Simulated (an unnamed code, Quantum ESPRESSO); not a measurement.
# Equation of state of fluorite CaF2

How stiff is fluorite CaF2 under hydrostatic load? Each row relaxes cell and atoms at a set pressure. The phase is followed to these pressures whether or not it stays the stable one.

Calculated with Quantum ESPRESSO 7.5, PBEsol, GBRV 1.5 ultrasoft potentials, cutoff 680 eV, Fermi–Dirac smearing 0.02 eV, k-mesh 9×9×9, no spin polarisation, no spin-orbit coupling.

Reference cell, relaxed at zero pressure with PBEsol (Fm-3m): a = 3.8320 Å, b = 3.8320 Å, c = 3.8320 Å, α = 60.00°, β = 60.00°, γ = 60.00°.

```csv
atom,x,y,z
Ca,0.0000,0.0000,0.0000
F,0.2500,0.2500,0.2500
F,0.7500,0.7500,0.7500
```

| V (Å³/atom) | V/V0 | P (GPa) | E − E0 (meV/atom) |
| --- | --- | --- | --- |
| 12.6008 | 0.9501 | 4.988 | 9.9 |
| 12.0820 | 0.9109 | 9.998 | 34.0 |
| 11.6586 | 0.8790 | 14.993 | 66.9 |
| 11.3009 | 0.8520 | 19.986 | 105.9 |
| 10.7195 | 0.8082 | 29.973 | 195.9 |

V0 = 13.2632 Å³ an atom, where the residual pressure P0 is +0.001 GPa. **Question.** Fit the Birch–Murnaghan law and give the pressure and the energy at V = 13.9706 Å³ an atom, a row left out above.

With the Eulerian strain f = ½[(V0/V)^(2/3) − 1] and F = (P − P0)/[3f(1 + 2f)^(5/2)], the third-order law is the line F = B0 + (3/2) B0 (B′ − 4) f.

| f | F (GPa) |
| --- | --- |
| 0.07626 | 91.87 |
| 0.05632 | 90.57 |
| 0.04488 | 89.81 |
| 0.03208 | 88.92 |
| 0.01737 | 87.86 |

A straight line through the 5 rows: the means are 0.04538 for f and 89.806 for F, Σ(Δx)² = 0.002035 and ΣΔxΔy = 0.1384, so the slope is 0.1384/0.002035 = 68.003 and the intercept 89.806 − (68.003)(0.04538) = 86.72.

Hence B0 = 86.7 GPa and B′ = 4 + (68.0)/(1.5 × 86.7) = 4.52. For the withheld volume f = −0.01702, F = 85.56 GPa and P = −4.01 GPa, an extrapolation past the fitted rows. The run itself gives −4.01 GPa, so the estimate misses by 0.00 GPa, a rounding's worth.

Integrating the same law gives E − E0 = (9/2) B0 V0 f²[1 + (B′ − 4) f] + P0(V0 − V), with 1 GPa Å³ = 6.2415 meV: 9.3 meV an atom. The run itself gives 9.2 meV, so the estimate misses by 0.1 meV; the fitted rows themselves lie up to 0.5 meV off the law.

The same fit over all rows at other levels or in other programs gives B0 = 87 GPa with PBEsol (unnamed code).

Measured volume: 13.588 Å³ an atom (doi:10.1107/S1600576714003379, 298 K), so V0 is −2.4 % off. A stiffness follows the volume as d ln B/d ln V = −B′, which moves B0 by about −10 % when it is taken at the measured volume.

The calculation is for a static lattice, while measurements hold thermal and zero-point motion.

Wall times in the study that this comes from, which may hold more runs than are used here (PBEsol, CaF2, 3 atoms, k-mesh 9×9×9), on shared hosts:

| program | run | cutoff | hardware | runs | wall time |
| --- | --- | --- | --- | --- | --- |
| unnamed code | cell relaxation | 600 eV | 4 threads of Arm Neoverse V1 | 1 | 3.1 s |
| unnamed code | cell relaxation and bands | 600 eV | 4 threads of Arm Neoverse V1 | 7 | 3.3 to 4.5 s each |

[Logs are printed without paths, hosts, clocks, repeated set-up lines and the standing remarks that a program may print on its own settings, such as how far it seeks lower states.]
